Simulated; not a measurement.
# BP (F-43m):I_P, thermodynamic levels from a 54-atom cell

Aim: at which Fermi levels does I_P in BP (F-43m) change its charge? The model is a cell of 54 host atoms with 1 P taken out and 1 I put in.

Calculated with an electronic-structure code; place-levels on r2SCAN runs: charge-transition levels and formation energies with image-charge correction and potential alignment at the atomic sites; PAW set soft_1.

**1. The structure**

The cell holds 54 atoms: 27 B, 26 P and 1 I. Its edges and angles: a = 9.623 Å, b = 9.623 Å, c = 9.623 Å, α = 60.0°, β = 60.0°, γ = 60.0°. It derives from BP (space group F-43m). Nearest the centre at fractional (0.250, 0.583, 0.583): I10 at 0.00 Å, B35 at 1.96 Å, B29 at 1.96 Å, B17 at 1.96 Å, B33 at 1.96 Å, P28 at 3.21 Å, P14 at 3.21 Å, P6 at 3.21 Å.

Known beforehand: the electronic dielectric constant, 9.31, and the static one, 9.42, computed on the host (DFPT, PBEsol, on the r2SCAN cell), and a cell off the functional's own equilibrium shifts the ionic part.

The cell's shortest repeat is 9.6 Å.

**2. Charge states**

A transition level is the Fermi level at which two charge states cost the same, so each charge needs its own total energy, at its own relaxed structure.

Random displacements of about 0.05 Å break the site symmetry at the start, so that the relaxation can reach a distorted minimum if there is one. Forces are taken on a 2×2×2 shifted mesh. The cell holds 1 electron more than the neutral one, with a uniform background that keeps it neutral on the whole. The electron count is odd, so at least one spin is unpaired; this run locks the moment at 1 μB.

The sampling was tested on the host first: at the k-points planned (1x1x1 shifted 0.25 0.25 0.25) its energy lies 0.152 eV an atom from the dense-mesh value, so the final energies take a denser sampling.

One state's input; the others differ in charge, spin, start and seed, and in occupations where the table says so.

File qm1_M1.relax/input.yaml:

```yaml
crystal:
  lattice:
    - [0.0, 6.80455623, 6.80455623]
    - [6.80455623, 0.0, 6.80455623]
    - [6.80455623, 6.80455623, 0.0]
  atoms:
    - { symbol: B, position: [0.0, 0.0, 0.0] }
    - { symbol: P, position: [0.25, 0.25, 0.25] }
[... 1 atom line left out ...]
    - { symbol: P, position: [0.25, 0.25, 0.58333333] }
[... 1 atom line left out ...]
    - { symbol: P, position: [0.25, 0.25, 0.91666667] }
[... 1 atom line left out ...]
    - { symbol: P, position: [0.25, 0.58333333, 0.25] }
[... 1 atom line left out ...]
    - { symbol: I, position: [0.25, 0.58333333, 0.58333333] }
[... 1 atom line left out ...]
    - { symbol: P, position: [0.25, 0.58333333, 0.91666667] }
[... 1 atom line left out ...]
    - { symbol: P, position: [0.25, 0.91666667, 0.25] }
[... 1 atom line left out ...]
    - { symbol: P, position: [0.25, 0.91666667, 0.58333333] }
    - { symbol: B, position: [0.0, 0.66666667, 0.66666667] }
[... 4 atom lines left out ...]
    - { symbol: P, position: [0.58333333, 0.25, 0.58333333] }
[... 2 atom lines left out ...]
    - { symbol: B, position: [0.33333333, 0.33333333, 0.0] }
    - { symbol: P, position: [0.58333333, 0.58333333, 0.25] }
[... 1 atom line left out ...]
    - { symbol: P, position: [0.58333333, 0.58333333, 0.58333333] }
    - { symbol: B, position: [0.33333333, 0.33333333, 0.66666667] }
[... 3 atom lines left out ...]
    - { symbol: B, position: [0.33333333, 0.66666667, 0.33333333] }
[... 1 atom line left out ...]
    - { symbol: B, position: [0.33333333, 0.66666667, 0.66666667] }
[... 10 atom lines left out ...]
    - { symbol: P, position: [0.91666667, 0.58333333, 0.58333333] }
    - { symbol: B, position: [0.66666667, 0.33333333, 0.66666667] }
    - { symbol: P, position: [0.91666667, 0.58333333, 0.91666667] }
[... 2 atom lines left out ...]
    - { symbol: B, position: [0.66666667, 0.66666667, 0.33333333] }
    - { symbol: P, position: [0.91666667, 0.91666667, 0.58333333] }
[... 1 atom line left out ...]
    - { symbol: P, position: [0.91666667, 0.91666667, 0.91666667] }
  host:
    repeats: [3, 3, 3]
    atoms:
      - { symbol: B, position: [0.0, 0.0, 0.0] }
      - { symbol: P, position: [0.75, 0.75, 0.75] }
total_charge: -1
basis:
  ecutwfc: 500
  xc_grid: 2
hamiltonian:
  xc: r2scan
  pseudopotentials: { kind: paw, paw: { folder: soft_1 } }
kpoints:
  mp_grid: { grid: [2, 2, 2], shift: [0.5, 0.5, 0.5] }
magnetization:
  spin_polarized: true
  initial_magnetization: 1
  spin_locking: { lock_magnetization: hard }
scf:
  occupations: { method: fixed }
  max_iter: 100
output:
  forces: true
  charged_corrections:
    epsilon: 9.31
    static_epsilon: 9.42
    defect_position: [0.25, 0.583333, 0.583333]
relax:
  f_tol: 0.02
  max_steps: 80
  random_displacement: { amplitude: 0.05, seed: 5879 }
checkpoint:
  write: "../qm1_M1.relax.run"
  compress: false
  write_wavefunctions: true
  write_every: 100000
```

Started as:

```
dft run input.yaml --threads 4 --pin off --max-ram 7536MiB --backend cpu --events-out ev --progress --plain --runs-dir out
```

The run of this state that the levels use, under r2SCAN:

File qm1_M1.point/input.yaml:

```yaml
crystal:
  checkpoint: "../qm1_M1.relax.run"
  host: checkpoint
total_charge: -1
basis:
  ecutwfc: 500
  xc_grid: 2
hamiltonian:
  xc: r2scan
  pseudopotentials: { kind: paw, paw: { folder: soft_1 } }
kpoints:
  mp_grid: { grid: [2, 2, 2], shift: [0.5, 0.5, 0.5] }
magnetization:
  spin_polarized: true
  initial_magnetization: 1
  spin_locking: { lock_magnetization: hard }
scf:
  occupations: { method: fixed }
  max_iter: 100
output:
  forces: true
  eigenvalues: true
  charged_corrections:
    epsilon: 9.31
    static_epsilon: 9.42
    defect_position: [0.25, 0.583333, 0.583333]
  eigenstates: { localisation: true }
  populations: true
  efg: {}
checkpoint:
  read: "../qm1_M1.relax.run"
  write: "../qm1_M1.point.run"
  compress: false
  write_wavefunctions: false
  write_every: 100000
```

Relaxations under r2SCAN at a 2×2×2 shifted mesh; times on 4 threads of Arm Neoverse V1, shared host:

| charge | moment (μB) | occupations | outcome | steps | largest displacement against the far atoms (Å) | time |
| --- | --- | --- | --- | --- | --- | --- |
| −1 | 1 | fixed | converged | 12 | 0.36 | 15 min |
| 0 | 0 | fixed | converged | 7 | 0.32 | 3.5 min |
| +1 | 1 | fixed | converged | 6 | 0.29 | 8.4 min |
| +2 | 0 | fixed | converged | 5 | 0.27 | 2.7 min |
| 0 | 2 | fixed | converged | 12 | 0.41 | 14 min |

Single points under r2SCAN at a 2×2×2 shifted mesh; times on 4 threads of Arm Neoverse V1, shared host:

| charge | moment (μB) | occupations | outcome | time |
| --- | --- | --- | --- | --- |
| −1 | 1 | fixed | converged | 63 s |
| 0 | 0 | fixed | converged | 32 s |
| +1 | 1 | fixed | converged | 75 s |
| +2 | 0 | fixed | converged | 32 s |
| 0 | 2 | fixed | converged | 73 s |

Distances (Å) from I10 to the nearest atoms after relaxation with r2SCAN:

| charge | moment (μB) | 1. | 2. | 3. | 4. | 5. | 6. |
| --- | --- | --- | --- | --- | --- | --- | --- |
| −1 | 1 | B 2.23 | B 2.24 | B 2.24 | B 2.46 | P 3.14 | P 3.14 |
| 0 | 0 | B 2.24 | B 2.26 | B 2.26 | B 2.26 | P 3.19 | P 3.19 |
| 0 | 2 | B 2.22 | B 2.22 | B 2.22 | B 2.46 | P 3.18 | P 3.18 |
| +1 | 1 | B 2.23 | B 2.24 | B 2.24 | B 2.24 | P 3.22 | P 3.22 |
| +2 | 0 | B 2.22 | B 2.22 | B 2.22 | B 2.23 | P 3.25 | P 3.25 |

**3. place-levels, r2SCAN**

A charged cell interacts with its images and the background, and its potential has another zero than the host's. place-levels removes the first by a point-charge model, screened by the static dielectric constant since the ions have relaxed around the charge, and the second by comparing potentials at atoms far from the defect.

The host is a run of the defect-free crystal in the same cutoffs, grids and k-points, so that basis and sampling errors cancel in part in the differences. The host is run in a cell of 2 atoms on a matching mesh. Its band edges are searched through the zone by a band path, so the gap is smaller than, or equal to, that on the mesh. Chemical potentials are energies per atom of P (black phosphorus) and I (solid I2 (Cmce)), run with the same functional and cutoff.

File levels.point.yaml:

```yaml
host:
  run: host.point.run
states: [qm1_M1.point.run, q0.point.run, qp1_M1.point.run, qp2.point.run, q0_M2.point.run]
geometry_from:
  qm1_M1.point.run: qm1_M1.relax.run
  q0.point.run: q0.relax.run
  qp1_M1.point.run: qp1_M1.relax.run
  qp2.point.run: qp2.relax.run
  q0_M2.point.run: q0_M2.relax.run
  host.point.run: host.relax.run
chemical_potentials:
  P:
    energy: -759.166194
    dataset: "<sha256 of the dataset>"
  I:
    energy: -7528.116164
    dataset: "<sha256 of the dataset>"
epsilon: 9.31
static_epsilon: 9.42
vertical:
  - { from: qm1_M1.point.run, to: qm1_M1.point_neutral.run }
  - { from: qp1_M1.point.run, to: qp1_M1.point_neutral.run }
  - { from: qp2.point.run, to: qp2.point_neutral.run }
```

Started as:

```
dft place-levels levels.point.yaml -- --threads 4 --pin off --max-ram 7536MiB
```

Numbers of over 12 decimals in the logs are rounded to 6 here.

The program printed:

```text
[... repeated set-up lines and file paths are left out, and long positions are rounded to six places ...]
(+2/+1) 0.704 eV above the valence edge, 0.703 eV under the conduction edge
(+1/0) 1.156 eV above the valence edge, 0.251 eV under the conduction edge
(0/-1) 1.647 eV above the valence edge (+1.988 eV without the band-filling correction), in the conduction band
formation energy of charge +2: +5.406 eV with the Fermi level at the valence edge
formation energy of charge +1: +6.110 eV with the Fermi level at the valence edge
formation energy of charge 0: +7.267 eV with the Fermi level at the valence edge
formation energy of charge -1: +8.914 eV with the Fermi level at the valence edge
vertical -1 to 0: no energy, since no alignment is typed
  the change from vertical[0].from (qm1_M1.point.run) to vertical[0].to (qm1_M1.point_neutral.run): by its potential at epsilon 9.31 it stands at 0.301 0.635 0.635, with an rms radius of about 2.1 Å (1.2 1.2 1.2 Å across the planes of the cell's vectors); [...]
vertical +1 to 0: no energy, since no alignment is typed
  the change from vertical[1].from (qp1_M1.point.run) to vertical[1].to (qp1_M1.point_neutral.run): by its potential at epsilon 9.31 it stands at 0.255 0.589 0.588, with an rms radius of about 4.1 Å (2.4 2.4 2.4 Å across the planes of the cell's vectors); [...]
vertical +2 to 0: no energy, since no alignment is typed
  the change from vertical[2].from (qp2.point.run) to vertical[2].to (qp2.point_neutral.run): by its potential at epsilon 9.31 it stands at 0.260 0.593 0.593, with an rms radius of about 3.9 Å (2.3 2.3 2.3 Å across the planes of the cell's vectors); [...]
  edges by r2scan, gap 1.407 eV; the host is sampled to repeats of 19.25 Å
  the defect's cells are sampled to repeats of 19.25 Å, like sampling
  charge +2: -31532.5930 eV with its correction of +1.751 eV, at epsilon 9.42, aligned at sites: +0.3606 eV, mean over 19 atomic sites at or beyond 4.81 Å from the defect at [0.2500, 0.5833, 0.5833], with +0.000000 for the charge's moments and without [...]
  charge +1: -31522.6597 eV with its correction of +0.669 eV, at epsilon 9.42, aligned at sites: +0.4115 eV, mean over 19 atomic sites at or beyond 4.81 Å from the defect at [0.2500, 0.5833, 0.5833], with +0.000000 for the charge's moments and without [...]
  charge 0: +0.000 eV for its dipole among its images, +0.000 omitted
  charge -1: -31501.0567 eV with its correction of -0.258 eV, at epsilon 9.42, aligned at sites: +0.5157 eV, mean over 19 atomic sites at or beyond 4.81 Å from the defect at [0.2500, 0.5833, 0.5833], with +0.000000 for the charge's moments and without [...]
  charge 0: states[4] (q0_M2.point.run) stands 0.383 eV higher, with a moment of 2.00 μB against 0.00
  of states[3] (qp2.point.run): it parts from the run at its places by a charge that spreads by about 2.3 Å along one vector (1.4 Å or more is wide), by its potential at epsilon 9.31, taken for that of held ions (one typed too small widens it), where the cell [...]
  of states[2] (qp1_M1.point.run): it parts from the run at its places by a charge that spreads by about 2.4 Å along one vector (1.4 Å or more is wide), by its potential at epsilon 9.31, taken for that of held ions (one typed too small widens it), where the [...]
  of states[0] (qm1_M1.point.run): a band-filling correction moves a carrier to the host's band edge, which changes its energy by -0.341 eV; [...]
  of states[4] (q0_M2.point.run): its alignment with the host at atomic sites is doubtful: the mean over the far sites moves by +0.0692 eV from their farther parts to their nearer, more than 0.05 eV. [...]
  of vertical[0].from (qm1_M1.point.run): band_overlap_at_count; stability_check_not_made; of the run under geometry_from: band_overlap_at_count
  of vertical[1].from (qp1_M1.point.run): stability_check_not_made; [...]
  of vertical[2].from (qp2.point.run): it parts from the run at its places by a charge that spreads by about 2.3 Å along one vector (1.4 Å or more is wide), by its potential at epsilon 9.31, taken for that of held ions (one typed too small widens it), where [...]
```

Wall time 0.5 s (4 threads of Arm Neoverse V1, shared host).

Levels between the charges placed, in eV above the valence top:

|  | gap (eV) | (+2/+1) | (+1/0) | (0/−1) |
| --- | --- | --- | --- | --- |
| r2SCAN | 1.41 | 0.70 | 1.16 | 1.65 |

Corrections by state:

| charge | moment (μB) | image terms and alignment (eV) | band filling (eV) | ε used | over the lowest of its charge, as the program ranks them, band filling apart (eV) |
| --- | --- | --- | --- | --- | --- |
| +2 | 0.0 | 1.751 | - | 9.42 | 0.000 |
| +1 | 1.0 | 0.669 | - | 9.42 | 0.000 |
| 0 | 0.0 | 0.000 | - | - | 0.000 |
| −1 | 1.0 | -0.258 | -0.341 | 9.42 | 0.000 |
| 0 | 2.0 | 0.000 | - | - | 0.383 |

The charged structures listed were also run neutral, and place-levels reads from each pair, by the potential or the spins, how wide the charge is by which they differ; that can be the carrier of either run.

| charge | rms radius (Å) | spread where it is widest against the cell (Å) | wide from (Å) | reading |
| --- | --- | --- | --- | --- |
| +2 | 3.9 | 2.25 | 1.36 | wide |
| +1 | 4.1 | 2.38 | 1.36 | wide |
| −1 | 2.1 | 1.20 | 1.36 | narrow |

The neutral runs of these pairs need not share the spin of the lowest neutral state, and very wide values only mean spread over the cell.

From the program's caveats on the states, each cut to its opening words:

- charge +2: it parts from the run at its places by a charge that spreads by about 2.3 Å along one vector (1.4 Å or more is wide), by its potential at epsilon 9.31, taken [...]
- charge +2: its alignment with the host at atomic sites is doubtful: the mean over the far sites moves by -0.0607 eV from their farther parts to their nearer, more than [...]
- charge +1 (1 μB): it parts from the run at its places by a charge that spreads by about 2.4 Å along one vector (1.4 Å or more is wide), by its potential at epsilon 9.31, taken [...]
- charge +1 (1 μB), −1 (1 μB), 0 (2 μB): flagged: stability check not made
- charge −1 (1 μB): a band-filling correction moves a carrier to the host's band edge, which changes its energy by -0.341 eV
- charge −1 (1 μB): its alignment with the host at atomic sites is doubtful: the mean over the far sites moves by +0.0854 eV from their farther parts to their nearer, more than [...]
- charge −1 (1 μB), 0 (2 μB): filled levels lie above empty ones at the fixed electron count
- charge 0 (2 μB): its alignment with the host at atomic sites is doubtful: the mean over the far sites moves by +0.0692 eV from their farther parts to their nearer, more than [...]
- charge 0 (2 μB): its moments are held at its close (magnetization.spin_locking), by a field of 0.042 eV a Bohr magneton, and its energy and levels are of the state that this [...]

The host's formation energy from the elements is -0.484 eV per atom; it sets how far the chemical potentials can move.

Limit set by the element alone; other compounds of these elements are not counted. Chemical potentials from the elements' reference states: B 0.00 eV, P -0.97 eV, I 0.00 eV. Formation energy by charge state (B-rich; gap 1.41 eV):

| charge | at valence top (eV) | at conduction bottom (eV) | correction included (eV) |
| --- | --- | --- | --- |
| +2 | 4.44 | 7.25 | 1.75 |
| +1 | 5.14 | 6.55 | 0.67 |
| 0 | 6.30 | 6.30 | 0.00 |
| −1 | 7.95 | 6.54 | -0.60 |

Fermi level (eV), lowest formation energy (eV) and a bar from the least value:
```
     0.00       4.44 
     0.13       4.69 ####
     0.26       4.95 ########
     0.38       5.21 ############
     0.51       5.46 ################
     0.64       5.72 #####################
     0.77       5.91 ########################
     0.90       6.04 ##########################
     1.02       6.17 ############################
     1.15       6.29 ##############################
     1.28       6.30 ##############################
     1.41       6.30 ##############################
```

Limit set by the element alone; other compounds of these elements are not counted. Chemical potentials from the elements' reference states: P 0.00 eV, B -0.97 eV, I 0.00 eV. Formation energies (P-rich), with the Fermi level at the valence top and at the conduction bottom (gap 1.41 eV):

| charge | at valence top (eV) | at conduction bottom (eV) | correction included (eV) |
| --- | --- | --- | --- |
| +2 | 5.41 | 8.22 | 1.75 |
| +1 | 6.11 | 7.52 | 0.67 |
| 0 | 7.27 | 7.27 | 0.00 |
| −1 | 8.91 | 7.51 | -0.60 |

```
Fermi level (eV)  lowest formation energy (eV)
            0.00                          5.41
            0.13                          5.66
            0.26                          5.92
            0.38                          6.17
            0.51                          6.43
            0.64                          6.68
            0.77                          6.88
            0.90                          7.01
            1.02                          7.13
            1.15                          7.26
            1.28                          7.27
            1.41                          7.27
```

**4. Results**

```yaml
gap_of_the_host: 1.41 eV (r2SCAN)
level_plus_2_plus_1: 0.70 eV above the valence top
level_plus_1_over_0: 1.16 eV above the valence top
level_0_minus_1: 1.65 eV above the valence top, past the conduction bottom (1.99 eV above the valence top without the band-filling term)
lowest_of_the_charges_placed_just_above_the_valence_top_0p02_ev: +2
lowest_of_the_charges_placed_just_below_the_conduction_bottom_0p02_ev: 0
lowest_formation_energy_at_mid_gap_of_the_charges_run_b_rich: 5.85 eV
lowest_formation_energy_at_mid_gap_of_the_charges_run_p_rich: 6.81 eV
```

In words: Of the charges placed (−1, 0, +1 and +2), the lowest changes at 0.70 eV (+2/+1) and 1.16 eV (+1/0) above the valence top, in a gap of 1.41 eV. (+2/+1) and (+1/0) lie nearer to a band edge than the share of the finite-size correction in them (1.08 and 0.67 eV), and that correction holds for a localised charge alone. Charges above +2 were not placed, so these runs say nothing of levels that involve them. States placed: +2 at 0 μB; +1 at 1 μB; 0 at 0 μB and 2 μB; −1 at 1 μB. Other spin states or structures, where not listed, weren't placed. The program finds carriers beyond a band edge of the host and adds a band-filling term at charge −1 (-0.34 eV); steps to such a charge show no bound level, and a defect level inside a band would be read the same way. Corrections reach 1.8 eV, so the cell is small for these charges and their levels are rough. I is taken at its element; compounds, which aren't counted here, bound the chemical potentials and would shift these formation energies. The program doubts the alignment of potentials for at least one state, a sign that the cell is small. What this leaves open: r2SCAN makes the gap too small and tends to spread out bound carriers; spin–orbit coupling, which can matter with heavy atoms, is left out.

[Logs are printed without paths, hosts, clocks, repeated set-up lines and the standing remarks that a program may print on its own settings, such as how far it seeks lower states.]

[Hosts, paths, dates, database ids (printed as entryN), source tags and the programs' standing remarks are cut or masked in the printed files.]

[Where a table of states has a column of steps, it counts the stored structures, which are thinned; the runs took as many ionic steps or more.]

[A defect's name tells the site on which it was built; relaxed atoms can leave that site.]

[For some hosts the program warned that the k-mesh of the response run may be too coarse for force constants and the static dielectric constant; such warnings are not shown here.]
